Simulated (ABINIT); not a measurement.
# RbH (Fm-3m): G0W0 in ABINIT against the exchange cutoff, part 2 of 2

Aim: move the exchange cutoff of a G0W0 run on RbH (Fm-3m) over a wide range.

ABINIT 10.8.3; LDA and many-body steps on it, plane waves. Known limits of the many-body steps: not at the basis limit; no spin-orbit coupling.

So far. Step 2 (Screening, 4×4×4 mesh, 36 bands, screening to 106.1 eV): Local fields lower ε∞ by 13 %.

The database entry behind the starting cell differs from later determinations by our own check (0.1 to 0.3 % short, probably kX units), so it need not match the best structure at ambient conditions.

**5. 12.4 Ha**

Level of this step: G0W0 on LDA, plane waves, norm-conserving pseudopotentials (ABINIT).

The self-energy is evaluated for the states that the input lists, and the levels follow from it, in one-shot runs by the linearised quasiparticle equation.

Input file run.abi:

```
acell 3*1.0 Angstrom
rprim 
  0.000000000000 3.018500000000 3.018500000000
  3.018500000000 0.000000000000 3.018500000000
  3.018500000000 3.018500000000 0.000000000000
ntypat 2
znucl 37 1
natom 2
typat 1 2
xred 
  0.000000000000 0.000000000000 0.000000000000
  0.500000000000 0.500000000000 0.500000000000
pp_dirpath "pseudos"
pseudos "Rb.upf, H.upf"
ecut 31
ngkpt 4 4 4
nshiftk 1
shiftk 0 0 0
kptopt 1
chksymbreak 0
istwfk *1
occopt 1
irdwfk 1
optdriver 4
nband 36
gwcalctyp 0
ecutsigx 12.4
symsigma 1
nkptgw 2
kptgw 
  0.5000000000 0.0000000000 0.0000000000
  0.0000000000 0.0000000000 0.0000000000
bdgw 
  3 8
  2 9
ecuteps 3.9
irdscr 1
ppmodel 1
indata_prefix "in"
outdata_prefix "out"
tmpdata_prefix "tmp"
```

Started as:

```
> OMP_NUM_THREADS=1 mpirun -n 4 abinit run.abi > log
```

The program printed:

```text
.Version 10.8.3 of ABINIT. v10.8.2 released Aug 2026.

 Symmetries : space group Fm -3 m (#225); Bravais cF (face-center cubic)
[... echo of the input left out ...]
== DATASET  1 ==================================================================
-   mpi_nproc: 4, omp_nthreads: 1 (-1 if OMP is not activated)

--- !DatasetInfo
iteration_state: {dtset: 1, }
dimensions: {natom: 2, nkpt: 8, mband: 36, nsppol: 1, nspinor: 1, nspden: 1, mpw: 3119, }
cutoff_energies: {ecut:  31.0, pawecutdg:  -1.0, }
[...]
Band     E0 <VxcDFT>   SigX SigC(E0)      Z dSigC/dE  Sig(E)    E-E0       E
[...]
8   6.044  -8.470  -3.306  -3.064   0.823  -0.215  -6.742   1.729   7.772
        9   6.044  -8.470  -3.306  -3.064   0.823  -0.215  -6.742   1.729   7.772

== END DATASET(S) ==============================================================
================================================================================

 -outvars: echo values of variables after computation  --------
           etotal      0.0000000000E+00
            nband          36
             nkpt           8
          spgroup         225
 [... the other variables as echoed above ...]

 Calculation completed.
```

It took 3.1 s on 4 MPI ranks of Arm Neoverse V2, shared host; peak memory 0.51 GiB; 12 s of CPU time.

Numbers from this step:

| Property | Result |
| --- | --- |
| G0W0 gap on the points computed | 4.944 eV |
| starting gap on the mesh | 2.536 eV |
| k of the valence top | 0.5, 0, 0 |
| k of the conduction bottom | 0.5, 0, 0 |
| least direct G0W0 gap on the computed points | 4.944 eV |

The gap on the mesh goes from 2.54 eV to 4.94 eV, a correction of +2.41 eV.

**6. 21.7 Ha**

run.abi: that of step 5 with these lines changed.

```diff
@@ -26,3 +26,3 @@
 gwcalctyp 0
-ecutsigx 12.4
+ecutsigx 21.7
 symsigma 1
```

The program printed:

```text
.Version 10.8.3 of ABINIT. v10.8.2 released Aug 2026.

 Symmetries : space group Fm -3 m (#225); Bravais cF (face-center cubic)
[... echo of the input left out ...]
== DATASET  1 ==================================================================
-   mpi_nproc: 4, omp_nthreads: 1 (-1 if OMP is not activated)

--- !DatasetInfo
iteration_state: {dtset: 1, }
dimensions: {natom: 2, nkpt: 8, mband: 36, nsppol: 1, nspinor: 1, nspden: 1, mpw: 3119, }
cutoff_energies: {ecut:  31.0, pawecutdg:  -1.0, }
[...]
Band     E0 <VxcDFT>   SigX SigC(E0)      Z dSigC/dE  Sig(E)    E-E0       E
[...]
8   6.044  -8.470  -3.307  -3.064   0.823  -0.215  -6.742   1.728   7.771
        9   6.044  -8.470  -3.307  -3.064   0.823  -0.215  -6.742   1.728   7.771

== END DATASET(S) ==============================================================
================================================================================

 -outvars: echo values of variables after computation  --------
           etotal      0.0000000000E+00
            nband          36
             nkpt           8
          spgroup         225
 [... the other variables as echoed above ...]

 Calculation completed.
```

Elapsed: 3.2 s, on 4 MPI ranks; peak memory 0.59 GiB.

Numbers from this step:

- G0W0 gap on the points computed: 4.944 eV
- starting gap on the mesh: 2.536 eV
- k of the valence top: 0.5, 0, 0
- k of the conduction bottom: 0.5, 0, 0
- least direct G0W0 gap on the computed points: 4.944 eV

Against the run before, the gap moves by +0.000 eV.

**7. 31 Ha**

run.abi: that of step 6 with these lines changed.

```diff
@@ -26,3 +26,3 @@
 gwcalctyp 0
-ecutsigx 21.7
+ecutsigx 31
 symsigma 1
```

The program printed:

```text
.Version 10.8.3 of ABINIT. v10.8.2 released Aug 2026.

 Symmetries : space group Fm -3 m (#225); Bravais cF (face-center cubic)
[... echo of the input left out ...]
== DATASET  1 ==================================================================
-   mpi_nproc: 4, omp_nthreads: 1 (-1 if OMP is not activated)

--- !DatasetInfo
iteration_state: {dtset: 1, }
dimensions: {natom: 2, nkpt: 8, mband: 36, nsppol: 1, nspinor: 1, nspden: 1, mpw: 3119, }
cutoff_energies: {ecut:  31.0, pawecutdg:  -1.0, }
[...]
Band     E0 <VxcDFT>   SigX SigC(E0)      Z dSigC/dE  Sig(E)    E-E0       E
[...]
8   6.044  -8.470  -3.307  -3.064   0.823  -0.215  -6.742   1.728   7.771
        9   6.044  -8.470  -3.307  -3.064   0.823  -0.215  -6.742   1.728   7.771

== END DATASET(S) ==============================================================
================================================================================

 -outvars: echo values of variables after computation  --------
           etotal      0.0000000000E+00
            nband          36
             nkpt           8
          spgroup         225
 [... the other variables as echoed above ...]

 Calculation completed.
```

It took 3.4 s on 4 MPI ranks; peak memory 0.5 GiB; 13 s of CPU time.

Numbers from this step:

| Quantity | Value |
| --- | --- |
| G0W0 gap on the points computed | 4.944 eV |
| starting gap on the mesh | 2.536 eV |
| k of the valence top | 0.5, 0, 0 |
| k of the conduction bottom | 0.5, 0, 0 |
| least direct G0W0 gap on the computed points | 4.944 eV |

Against the run before, the gap moves by +0.000 eV.

**8. The runs together**

Times are wall times on 4 MPI ranks of Arm Neoverse V2, shared host, good to a factor of about two. A run's time includes the screening step that it read.

| run | mesh | bands | screening cutoff (eV) | DFT gap (eV) | gap on the mesh (eV) | direct (eV) | ε∞ used | time |
| --- | --- | --- | --- | --- | --- | --- | --- | --- |
| 3.1 Ha | 4×4×4 | 36 | 106.1 | 2.536 | 4.895 | 4.895 | 2.90 | 6.7 s |
| 6.2 Ha | 4×4×4 | 36 | 106.1 | 2.536 | 4.936 | 4.936 | 2.90 | 7 s |
| 12.4 Ha | 4×4×4 | 36 | 106.1 | 2.536 | 4.944 | 4.944 | 2.90 | 7.1 s |
| 21.7 Ha | 4×4×4 | 36 | 106.1 | 2.536 | 4.944 | 4.944 | 2.90 | 7.2 s |
| 31 Ha | 4×4×4 | 36 | 106.1 | 2.536 | 4.944 | 4.944 | 2.90 | 7.3 s |

**9. Summary of results**

```json
{
  "3.1 Ha": "4.895 eV",
  "6.2 Ha": "4.936 eV",
  "12.4 Ha": "4.944 eV",
  "21.7 Ha": "4.944 eV",
  "31 Ha": "4.944 eV",
  "known limits": "not at the basis limit; no spin-orbit coupling"
}
```

In words: The setting moved: exchange cutoff. From 3.1 Ha to 31 Ha the gap moves by +0.05 eV. It holds to 0.03 eV from 6.2 Ha on. Bands and screening cutoff are coupled, so a series along one setting does not show full convergence. Below the screening cutoff the correlation part is cut too. Bands and cutoff are finite, so the gap is not at the basis limit. The miss can reach some tenths of an eV and take either sign; the mesh is an error of its own. In the G0W0 runs levels were corrected at 2 k points alone, so a gap called «on the mesh» is the least over those, and an edge elsewhere would be missed. The many-body steps are scalar-relativistic: spin-orbit coupling is not in them.

[Paths, hosts, dates, memory and timing lines, banners, echoed tables and standing remarks are left out of the program output.]

[Logs are printed without paths, hosts, clocks, repeated set-up lines and the standing remarks that a program may print on its own settings, such as how far it seeks lower states.]

[Runs of the session that timed out or met a known fault of the program may be left out.]

[Hosts, paths, dates, database ids (printed as entryN), source tags and the programs' standing remarks are cut or masked in the printed files.]

[G0W0 gaps are taken among the corrected bands and points alone; a level outside them can change the order at an edge.]

[Where the unnamed code stands beside ABINIT at settings called matched, ABINIT's density can come from a denser mesh and the files from another edition; pairs whose starting gaps differed by over 0.03 eV were left out, so agreement reads better than it is.]
